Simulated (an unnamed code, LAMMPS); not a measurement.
**What do other settings change for glassy 57SiO2-27Al2O3-16BaO (mol %) (149 atoms)?**

Density of this cell: 3.22 g/cm³. The cell holds 149 atoms: 25 Si, 24 Al, 7 Ba and 93 O. Cell: a = 12.514 Å, b = 12.514 Å, c = 12.514 Å, α = 90.0°, β = 90.0°, γ = 90.0°. 149 atoms (25 Si, 24 Al, 7 Ba, 93 O) placed at random at 3.22 g/cm³, melted at 4000 K for 10 ps at fixed volume with the Morse and Coulomb pair potential with partial charges (Pedone, Malavasi, Menziani, Cormack and Segre, J. Phys. Chem. B 110, 11780 (2006)). Quenched from 4000 K to 300 K at 25 K/ps and fixed volume, held 5 ps.

Geometry: as built.

Reference run: Kohn-Sham DFT, PBE, PAW (set soft_2), plane waves (unnamed code), cutoff 420 eV, Γ point, fixed occupations.

| Item | Value |
| --- | --- |
| r.m.s. force component | 1.322 eV/Å |
| pressure | 5.112 GPa |
| gap (highest filled to lowest empty level) | 3.343 eV |
| SCF cycles | 9 |
| time | 70 s on 4 threads of Arm Neoverse V1, shared host |

Variants, in no order:
A. functional r2SCAN (500 eV)
B. functional PBEsol
C. basis.ecutrho_ratio = 4 and basis.ecutwfc = "550 eV"

Q: Order the variants from the smallest to the largest r.m.s. change of the forces.

C, B, A.

```tsv
variant	Δ force, r.m.s. (meV/Å)	share of r.m.s. force (%)
C. basis.ecutrho_ratio = 4 and basis.ecutwfc = "550 eV"	0.6	0.0454
B. functional PBEsol	48.1	3.64
A. functional r2SCAN (500 eV)	126	9.50
```

[Logs are printed without paths, hosts, clocks, repeated set-up lines and the standing remarks that a program may print on its own settings, such as how far it seeks lower states.]

[Hosts, paths, dates, database ids (printed as entryN), source tags and the programs' standing remarks are cut or masked in the printed files.]
